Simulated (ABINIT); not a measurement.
# BN (P6_3mc): a self-consistent loop beyond G0W0, cycle by cycle, part 2 of 3

How far does self-consistency move the gap of BN (P6_3mc)?

ABINIT 10.8.3; PBEsol and many-body steps on it, plane waves. Known limits of the many-body steps: not at the basis limit; coarse k mesh.

So far. Step 4 (G0W0): The gap on the mesh goes from 5.04 eV to 6.88 eV, a correction of +1.84 eV. Step 5 (QSGW, cycle 1): Against G0W0 in ABINIT (3×3×2 mesh, 17 bands, screening to 87.1 eV, Godby-Needs plasmon pole), the gap moves by +0.242 eV.

The database entry behind the starting cell has ideal inner coordinates that were not refined, so it need not match the best structure at ambient conditions.

## (6) Screening, 3×3×2 mesh, 17 bands, screening to 87.1 eV

This step: RPA screening on PBEsol, plane waves, norm-conserving pseudopotentials.

File run.abi:

```
acell 3*1.0 Angstrom
rprim 
  2.536000000002 -0.000000000000 0.000000000000
  -1.268000000000 2.196240423999 0.000000000000
  0.000000000000 0.000000000000 4.199000000000
ntypat 2
znucl 5 7
natom 4
typat 1 1 2 2
xred 
  0.666666666667 0.333333333333 0.000000000000
  0.333333333333 0.666666666667 0.500000000000
  0.666666666667 0.333333333333 0.375000000000
  0.333333333333 0.666666666667 0.875000000000
pp_dirpath "pseudos"
pseudos "B.upf, N.upf"
ecut 36
ngkpt 3 3 2
nshiftk 1
shiftk 0 0 0
kptopt 1
chksymbreak 0
istwfk *1
occopt 1
irdwfk 1
optdriver 3
nband 17
ecuteps 3.2
inclvkb 2
awtr 1
symchi 1
gwcalctyp 28
mbpt_sciss 2.829 eV
nqptdm 1
qptdm 
  0 0 0
indata_prefix "in"
outdata_prefix "out"
tmpdata_prefix "tmp"
```

The run is started by

```sh
$ OMP_NUM_THREADS=1 mpirun -n 4 abinit run.abi > log
```

What it wrote:

```text
.Version 10.8.3 of ABINIT. v10.8.2 released Aug 2026.

 Symmetries : space group P6_3 m c (#186); Bravais hP (primitive hexag.)
[... echo of the input left out ...]
== DATASET  1 ==================================================================
-   mpi_nproc: 4, omp_nthreads: 1 (-1 if OMP is not activated)

--- !DatasetInfo
iteration_state: {dtset: 1, }
dimensions: {natom: 4, nkpt: 6, mband: 17, nsppol: 1, nspinor: 1, nspden: 1, mpw: 1677, }
cutoff_energies: {ecut:  36.0, pawecutdg:  -1.0, }
electrons: {nelect:   1.60000000E+01, charge:   0.00000000E+00, occopt:   1.00000000E+00, tsmear:   1.00000000E-02, }

 SCREENING: Calculation of the susceptibility and dielectric matrices

 Based on a program developped by R.W. Godby, V. Olevano, G. Onida, and L. Reining.
 Incorporated in ABINIT by V. Olevano, G.-M. Rignanese, and M. Torrent.
.Using double precision arithmetic ; gwpc =  8

[... cell and pseudopotentials left out ...]
--------------------------------------------------------------------------------

 ==== K-mesh for the wavefunctions ====
 Number of points in the irreducible wedge :     6
[... list of points left out ...]
 Together with 12 symmetry operations and time-reversal symmetry
 yields    18 points in the full Brillouin Zone.

 ==== Q-mesh for the screening function ====
 Number of points in the irreducible wedge :     6
[... list of points left out ...]
 Together with 12 symmetry operations and time-reversal symmetry
 yields    18 points in the full Brillouin Zone.

 setmesh: FFT mesh size selected  =    18x   18x   30
          total number of points  =         9720

 vcoul_init : cutoff-mode = AUXILIARY_FUNCTION
 q-points for optical limit:   1
     1)      0.000010    0.000020    0.000030

 Dielectric matrix will be calculated only for some
 selected q points provided by the user through the input variables
 nqptdm and qptdm

- screening: taking advantage of time-reversal symmetry
- Maximum band index for partially occupied states nbvw = 8
- Remaining bands to be divided among processors   nbcw = 9
- Number of bands treated by each node ~2

 rdqps: reading QP wavefunctions of the previous step
        looking for file in_QPS
 file not found, 1st iteration initialized with KS eigenelements

 screening : performing a first self-consistency
 update of the energies in W by a scissor operator
 applying a scissor operator of [eV] :   2.829

 Number of electrons calculated from density =   16.0000; Expected =   16.0000
 average of density, n =  0.101379
 r_s =    1.3304
 omega_plasma =   30.7135 [eV]

 calculating chi0 at frequencies [eV] :
  1    0.000000E+00    0.000000E+00
  2    0.000000E+00    3.071353E+01

--------------------------------------------------------------------------------
  q-point number  1        q = ( 0.000000, 0.000000, 0.000000) [r.l.u.]
--------------------------------------------------------------------------------
[... chi0 elements left out ...]
 For q-point:  0.000010 0.000020 0.000030
  dielectric constant =   4.3834
  dielectric constant without local fields =   4.4839

  Average fulfillment of the sum rule on Im[epsilon] for q-point    1 :     29.07  [%]
[... wings left out ...]
== END DATASET(S) ==============================================================
================================================================================

 -outvars: echo values of variables after computation  --------
           etotal      0.0000000000E+00
            nband          17
             nkpt           6
          spgroup         186
 [... the other variables as echoed above ...]

 Calculation completed.
```

Run time: 5.3 s. Hardware: 4 MPI ranks of AMD EPYC 7571, shared host; peak memory 0.2 GiB.

This step gave:

- ε∞ with local fields, on this mesh, along the program's q direction: 4.383
- the same without local fields: 4.484
- plasma frequency: 30.71 eV
- plane waves in the screening matrix: 37

This screening uses the functional's bands under a rigid shift, the mean opening of the cycle before.

## (7) Screening, 3×3×2 mesh, 17 bands, screening to 87.1 eV

This step: RPA screening on PBEsol from quasiparticle energies and orbitals, plane waves, norm-conserving pseudopotentials.

Edit run.abi of step 6 so:

```diff
@@ -31,7 +31,11 @@
 symchi 1
+irdqps 1
 gwcalctyp 28
-mbpt_sciss 2.829 eV
-nqptdm 1
+nqptdm 5
 qptdm 
-  0 0 0
+  0.3333333333 0.0000000000 0.0000000000
+  0.3333333333 0.3333333333 0.0000000000
+  0.0000000000 0.0000000000 0.5000000000
+  0.3333333333 0.0000000000 0.5000000000
+  0.3333333333 0.3333333333 0.5000000000
 indata_prefix "in"
```

File mrgscr.stdin:

```
2
merged
q0_SCR
out_SCR
1
```

The run is started by

```sh
$ OMP_NUM_THREADS=1 mpirun -n 4 abinit run.abi > log; mrgscr < mrgscr.stdin
```

What it wrote:

```text
.Version 10.8.3 of ABINIT. v10.8.2 released Aug 2026.

 Symmetries : space group P6_3 m c (#186); Bravais hP (primitive hexag.)
[... echo of the input left out ...]
== DATASET  1 ==================================================================
-   mpi_nproc: 4, omp_nthreads: 1 (-1 if OMP is not activated)

--- !DatasetInfo
iteration_state: {dtset: 1, }
dimensions: {natom: 4, nkpt: 6, mband: 17, nsppol: 1, nspinor: 1, nspden: 1, mpw: 1677, }
cutoff_energies: {ecut:  36.0, pawecutdg:  -1.0, }
[...]
q-point number  1        q = ( 0.333333, 0.000000, 0.000000) [r.l.u.]
--------------------------------------------------------------------------------
[... chi0 elements left out ...]
  Average fulfillment of the sum rule on Im[epsilon] for q-point    2 :     45.18  [%]

--------------------------------------------------------------------------------
  q-point number  2        q = ( 0.333333, 0.333333, 0.000000) [r.l.u.]
--------------------------------------------------------------------------------
[... chi0 elements left out ...]
  Average fulfillment of the sum rule on Im[epsilon] for q-point    3 :     33.54  [%]

 [... 3 further q-points ...]
```

Run time: 5 s. Hardware: 4 MPI ranks; peak memory 0.21 GiB.

This step gave:

* plasma frequency: 30.71 eV
* plane waves in the screening matrix: 37

This screening reads the quasiparticle levels of the cycle before.

## (8) QSGW, cycle 2

The corrected levels of the last cycle go back in.

This step: QSGW on PBEsol, plane waves, norm-conserving pseudopotentials.

Edit run.abi of step 7 so:

```diff
@@ -25,12 +25,10 @@
 irdwfk 1
-optdriver 3
+optdriver 4
 nband 17
-ecuteps 3.2
-inclvkb 2
-awtr 1
-symchi 1
-irdqps 1
 gwcalctyp 28
-nqptdm 5
-qptdm 
+ecutsigx 36
+symsigma 0
+nkptgw 6
+kptgw 
+  0.0000000000 0.0000000000 0.0000000000
   0.3333333333 0.0000000000 0.0000000000
@@ -40,2 +38,14 @@
   0.3333333333 0.3333333333 0.5000000000
+bdgw 
+  1 16
+  1 16
+  1 16
+  1 16
+  1 16
+  1 16
+ecuteps 3.2
+irdscr 1
+ppmodel 1
+irdqps 1
+rhoqpmix 0.3
 indata_prefix "in"
```

The run is started by

```sh
$ OMP_NUM_THREADS=1 mpirun -n 4 abinit run.abi > log
```

What it wrote:

```text
.Version 10.8.3 of ABINIT. v10.8.2 released Aug 2026.

 Symmetries : space group P6_3 m c (#186); Bravais hP (primitive hexag.)
[... echo of the input left out ...]
== DATASET  1 ==================================================================
-   mpi_nproc: 4, omp_nthreads: 1 (-1 if OMP is not activated)

--- !DatasetInfo
iteration_state: {dtset: 1, }
dimensions: {natom: 4, nkpt: 6, mband: 17, nsppol: 1, nspinor: 1, nspden: 1, mpw: 1677, }
cutoff_energies: {ecut:  36.0, pawecutdg:  -1.0, }
[...]
.  kptgw no:  4; Maximum DeltaE = (  -1.104  -0.000) for band index:  2
.  kptgw no:  5; Maximum DeltaE = (  -0.790   0.003) for band index:  2
.  kptgw no:  6; Maximum DeltaE = (  -0.643   0.000) for band index:  2

== END DATASET(S) ==============================================================
================================================================================

 -outvars: echo values of variables after computation  --------
           etotal      0.0000000000E+00
            nband          17
             nkpt           6
          spgroup         186
 [... the other variables as echoed above ...]

 Calculation completed.
```

Elapsed: 18 s, on 4 MPI ranks; peak memory 0.51 GiB; 70 s of CPU time.

This step gave:

- quasiparticle gap on the mesh: 7.504 eV
- gap of the density functional on the mesh: 5.041 eV
- k of the valence top: 0, 0, 0
- k of the conduction bottom: 0.3333, 0.3333, 0
- least direct quasiparticle gap on the computed points: 11.59 eV

Against the cycle before, the gap moves by +0.384 eV.

## (9) Screening, 3×3×2 mesh, 17 bands, screening to 87.1 eV

This step: RPA screening on PBEsol, plane waves, norm-conserving pseudopotentials.

File run.abi:

```
acell 3*1.0 Angstrom
rprim 
  2.536000000002 -0.000000000000 0.000000000000
  -1.268000000000 2.196240423999 0.000000000000
  0.000000000000 0.000000000000 4.199000000000
ntypat 2
znucl 5 7
natom 4
typat 1 1 2 2
xred 
  0.666666666667 0.333333333333 0.000000000000
  0.333333333333 0.666666666667 0.500000000000
  0.666666666667 0.333333333333 0.375000000000
  0.333333333333 0.666666666667 0.875000000000
pp_dirpath "pseudos"
pseudos "B.upf, N.upf"
ecut 36
ngkpt 3 3 2
nshiftk 1
shiftk 0 0 0
kptopt 1
chksymbreak 0
istwfk *1
occopt 1
irdwfk 1
optdriver 3
nband 17
ecuteps 3.2
inclvkb 2
awtr 1
symchi 1
gwcalctyp 28
mbpt_sciss 3.236 eV
nqptdm 1
qptdm 
  0 0 0
indata_prefix "in"
outdata_prefix "out"
tmpdata_prefix "tmp"
```

What it wrote:

```text
.Version 10.8.3 of ABINIT. v10.8.2 released Aug 2026.

 Symmetries : space group P6_3 m c (#186); Bravais hP (primitive hexag.)
[... echo of the input left out ...]
== DATASET  1 ==================================================================
-   mpi_nproc: 4, omp_nthreads: 1 (-1 if OMP is not activated)

--- !DatasetInfo
iteration_state: {dtset: 1, }
dimensions: {natom: 4, nkpt: 6, mband: 17, nsppol: 1, nspinor: 1, nspden: 1, mpw: 1677, }
cutoff_energies: {ecut:  36.0, pawecutdg:  -1.0, }
[...]
[... chi0 elements left out ...]
 For q-point:  0.000010 0.000020 0.000030
  dielectric constant =   4.2947
  dielectric constant without local fields =   4.3905

  Average fulfillment of the sum rule on Im[epsilon] for q-point    1 :     29.64  [%]
[... wings left out ...]
== END DATASET(S) ==============================================================
================================================================================

 -outvars: echo values of variables after computation  --------
           etotal      0.0000000000E+00
            nband          17
             nkpt           6
          spgroup         186
 [... the other variables as echoed above ...]

 Calculation completed.
```

The job ended after 5.2 s (4 MPI ranks; peak memory 0.21 GiB; 20 s of CPU time).

This step gave:

```
ε∞ with local fields, on this mesh, along the program's q direction : 4.295
the same without local fields                                       : 4.391
plasma frequency                                                    : 30.71 eV
plane waves in the screening matrix                                 : 37
```

This screening uses the functional's bands under a rigid shift, the mean opening of the cycle before.

## (10) Screening, 3×3×2 mesh, 17 bands, screening to 87.1 eV

This step: RPA screening on PBEsol from quasiparticle energies and orbitals, plane waves, norm-conserving pseudopotentials.

Edit run.abi of step 9 so:

```diff
@@ -31,7 +31,11 @@
 symchi 1
+irdqps 1
 gwcalctyp 28
-mbpt_sciss 3.236 eV
-nqptdm 1
+nqptdm 5
 qptdm 
-  0 0 0
+  0.3333333333 0.0000000000 0.0000000000
+  0.3333333333 0.3333333333 0.0000000000
+  0.0000000000 0.0000000000 0.5000000000
+  0.3333333333 0.0000000000 0.5000000000
+  0.3333333333 0.3333333333 0.5000000000
 indata_prefix "in"
```

mrgscr.stdin is that of step 7.

The run is started by

```sh
$ OMP_NUM_THREADS=1 mpirun -n 4 abinit run.abi > log; mrgscr < mrgscr.stdin
```

What it wrote:

```text
.Version 10.8.3 of ABINIT. v10.8.2 released Aug 2026.

 Symmetries : space group P6_3 m c (#186); Bravais hP (primitive hexag.)
[... echo of the input left out ...]
== DATASET  1 ==================================================================
-   mpi_nproc: 4, omp_nthreads: 1 (-1 if OMP is not activated)

--- !DatasetInfo
iteration_state: {dtset: 1, }
dimensions: {natom: 4, nkpt: 6, mband: 17, nsppol: 1, nspinor: 1, nspden: 1, mpw: 1677, }
cutoff_energies: {ecut:  36.0, pawecutdg:  -1.0, }
[...]
q-point number  1        q = ( 0.333333, 0.000000, 0.000000) [r.l.u.]
--------------------------------------------------------------------------------
[... chi0 elements left out ...]
  Average fulfillment of the sum rule on Im[epsilon] for q-point    2 :     46.00  [%]

--------------------------------------------------------------------------------
  q-point number  2        q = ( 0.333333, 0.333333, 0.000000) [r.l.u.]
--------------------------------------------------------------------------------
[... chi0 elements left out ...]
  Average fulfillment of the sum rule on Im[epsilon] for q-point    3 :     34.16  [%]

 [... 3 further q-points ...]
```

Run time: 4.9 s. Hardware: 4 MPI ranks; peak memory 0.2 GiB; 18 s of CPU time.

This step gave:

* plasma frequency: 30.71 eV
* plane waves in the screening matrix: 37

This screening reads the quasiparticle levels of the cycle before.

## (11) QSGW, cycle 3

This step: QSGW on PBEsol, plane waves, norm-conserving pseudopotentials.

Edit run.abi of step 10 so:

```diff
@@ -25,12 +25,10 @@
 irdwfk 1
-optdriver 3
+optdriver 4
 nband 17
-ecuteps 3.2
-inclvkb 2
-awtr 1
-symchi 1
-irdqps 1
 gwcalctyp 28
-nqptdm 5
-qptdm 
+ecutsigx 36
+symsigma 0
+nkptgw 6
+kptgw 
+  0.0000000000 0.0000000000 0.0000000000
   0.3333333333 0.0000000000 0.0000000000
@@ -40,2 +38,14 @@
   0.3333333333 0.3333333333 0.5000000000
+bdgw 
+  1 16
+  1 16
+  1 16
+  1 16
+  1 16
+  1 16
+ecuteps 3.2
+irdscr 1
+ppmodel 1
+irdqps 1
+rhoqpmix 0.3
 indata_prefix "in"
```

The run is started by

```sh
$ OMP_NUM_THREADS=1 mpirun -n 4 abinit run.abi > log
```

What it wrote:

```text
.Version 10.8.3 of ABINIT. v10.8.2 released Aug 2026.

 Symmetries : space group P6_3 m c (#186); Bravais hP (primitive hexag.)
[... echo of the input left out ...]
== DATASET  1 ==================================================================
-   mpi_nproc: 4, omp_nthreads: 1 (-1 if OMP is not activated)

--- !DatasetInfo
iteration_state: {dtset: 1, }
dimensions: {natom: 4, nkpt: 6, mband: 17, nsppol: 1, nspinor: 1, nspden: 1, mpw: 1677, }
cutoff_energies: {ecut:  36.0, pawecutdg:  -1.0, }
[...]
.  kptgw no:  4; Maximum DeltaE = (   0.098   0.017) for band index:  1
.  kptgw no:  5; Maximum DeltaE = (   0.056  -0.000) for band index: 16
.  kptgw no:  6; Maximum DeltaE = (  -0.064   0.011) for band index:  1

== END DATASET(S) ==============================================================
================================================================================

 -outvars: echo values of variables after computation  --------
           etotal      0.0000000000E+00
            nband          17
             nkpt           6
          spgroup         186
 [... the other variables as echoed above ...]

 Calculation completed.
```

The job ended after 17 s (4 MPI ranks; peak memory 0.5 GiB; 66 s of CPU time).

Numbers from this step:

```
quasiparticle gap on the mesh                         : 7.577 eV
gap of the density functional on the mesh             : 5.041 eV
k of the valence top                                  : 0, 0, 0
k of the conduction bottom                            : 0.3333, 0.3333, 0
least direct quasiparticle gap on the computed points : 11.66 eV
```

Against the cycle before, the gap moves by +0.073 eV.

## (12) Screening, 3×3×2 mesh, 17 bands, screening to 87.1 eV

This step: RPA screening on PBEsol, plane waves, norm-conserving pseudopotentials.

File run.abi:

```
acell 3*1.0 Angstrom
rprim 
  2.536000000002 -0.000000000000 0.000000000000
  -1.268000000000 2.196240423999 0.000000000000
  0.000000000000 0.000000000000 4.199000000000
ntypat 2
znucl 5 7
natom 4
typat 1 1 2 2
xred 
  0.666666666667 0.333333333333 0.000000000000
  0.333333333333 0.666666666667 0.500000000000
  0.666666666667 0.333333333333 0.375000000000
  0.333333333333 0.666666666667 0.875000000000
pp_dirpath "pseudos"
pseudos "B.upf, N.upf"
ecut 36
ngkpt 3 3 2
nshiftk 1
shiftk 0 0 0
kptopt 1
chksymbreak 0
istwfk *1
occopt 1
irdwfk 1
optdriver 3
nband 17
ecuteps 3.2
inclvkb 2
awtr 1
symchi 1
gwcalctyp 28
mbpt_sciss 3.314 eV
nqptdm 1
qptdm 
  0 0 0
indata_prefix "in"
outdata_prefix "out"
tmpdata_prefix "tmp"
```

What it wrote:

```text
.Version 10.8.3 of ABINIT. v10.8.2 released Aug 2026.

 Symmetries : space group P6_3 m c (#186); Bravais hP (primitive hexag.)
[... echo of the input left out ...]
== DATASET  1 ==================================================================
-   mpi_nproc: 4, omp_nthreads: 1 (-1 if OMP is not activated)

--- !DatasetInfo
iteration_state: {dtset: 1, }
dimensions: {natom: 4, nkpt: 6, mband: 17, nsppol: 1, nspinor: 1, nspden: 1, mpw: 1677, }
cutoff_energies: {ecut:  36.0, pawecutdg:  -1.0, }
[...]
[... chi0 elements left out ...]
 For q-point:  0.000010 0.000020 0.000030
  dielectric constant =   4.2783
  dielectric constant without local fields =   4.3731

  Average fulfillment of the sum rule on Im[epsilon] for q-point    1 :     29.75  [%]
[... wings left out ...]
== END DATASET(S) ==============================================================
================================================================================

 -outvars: echo values of variables after computation  --------
           etotal      0.0000000000E+00
            nband          17
             nkpt           6
          spgroup         186
 [... the other variables as echoed above ...]

 Calculation completed.
```

The job ended after 5 s (4 MPI ranks; peak memory 0.21 GiB).

This step gave:

* ε∞ with local fields, on this mesh, along the program's q direction: 4.278
* the same without local fields: 4.373
* plasma frequency: 30.71 eV
* plane waves in the screening matrix: 37

This screening uses the functional's bands under a rigid shift, the mean opening of the cycle before.

## (13) Screening, 3×3×2 mesh, 17 bands, screening to 87.1 eV

This step: RPA screening on PBEsol from quasiparticle energies and orbitals, plane waves, norm-conserving pseudopotentials.

Edit run.abi of step 12 so:

```diff
@@ -31,7 +31,11 @@
 symchi 1
+irdqps 1
 gwcalctyp 28
-mbpt_sciss 3.314 eV
-nqptdm 1
+nqptdm 5
 qptdm 
-  0 0 0
+  0.3333333333 0.0000000000 0.0000000000
+  0.3333333333 0.3333333333 0.0000000000
+  0.0000000000 0.0000000000 0.5000000000
+  0.3333333333 0.0000000000 0.5000000000
+  0.3333333333 0.3333333333 0.5000000000
 indata_prefix "in"
```

mrgscr.stdin is that of step 10.

The run is started by

```sh
$ OMP_NUM_THREADS=1 mpirun -n 4 abinit run.abi > log; mrgscr < mrgscr.stdin
```

What it wrote:

```text
.Version 10.8.3 of ABINIT. v10.8.2 released Aug 2026.

 Symmetries : space group P6_3 m c (#186); Bravais hP (primitive hexag.)
[... echo of the input left out ...]
== DATASET  1 ==================================================================
-   mpi_nproc: 4, omp_nthreads: 1 (-1 if OMP is not activated)

--- !DatasetInfo
iteration_state: {dtset: 1, }
dimensions: {natom: 4, nkpt: 6, mband: 17, nsppol: 1, nspinor: 1, nspden: 1, mpw: 1677, }
cutoff_energies: {ecut:  36.0, pawecutdg:  -1.0, }
[...]
q-point number  1        q = ( 0.333333, 0.000000, 0.000000) [r.l.u.]
--------------------------------------------------------------------------------
[... chi0 elements left out ...]
  Average fulfillment of the sum rule on Im[epsilon] for q-point    2 :     46.12  [%]

--------------------------------------------------------------------------------
  q-point number  2        q = ( 0.333333, 0.333333, 0.000000) [r.l.u.]
--------------------------------------------------------------------------------
[... chi0 elements left out ...]
  Average fulfillment of the sum rule on Im[epsilon] for q-point    3 :     34.25  [%]

 [... 3 further q-points ...]
```

Run time: 4.9 s. Hardware: 4 MPI ranks; peak memory 0.21 GiB; 18 s of CPU time.

Numbers from this step:

```
plasma frequency                    : 30.71 eV
plane waves in the screening matrix : 37
```

This screening reads the quasiparticle levels of the cycle before.

(Part 2 of 3 ends here.)

[Paths, hosts, dates, memory and timing lines, banners, echoed tables and standing remarks are left out of the program output.]

[Logs are printed without paths, hosts, clocks, repeated set-up lines and the standing remarks that a program may print on its own settings, such as how far it seeks lower states.]

[Runs of the session that timed out or met a known fault of the program may be left out.]

[Hosts, paths, dates, database ids (printed as entryN), source tags and the programs' standing remarks are cut or masked in the printed files.]

[G0W0 gaps are taken among the corrected bands and points alone; a level outside them can change the order at an edge.]

[Where the unnamed code stands beside ABINIT at settings called matched, ABINIT's density can come from a denser mesh and the files from another edition; pairs whose starting gaps differed by over 0.03 eV were left out, so agreement reads better than it is.]
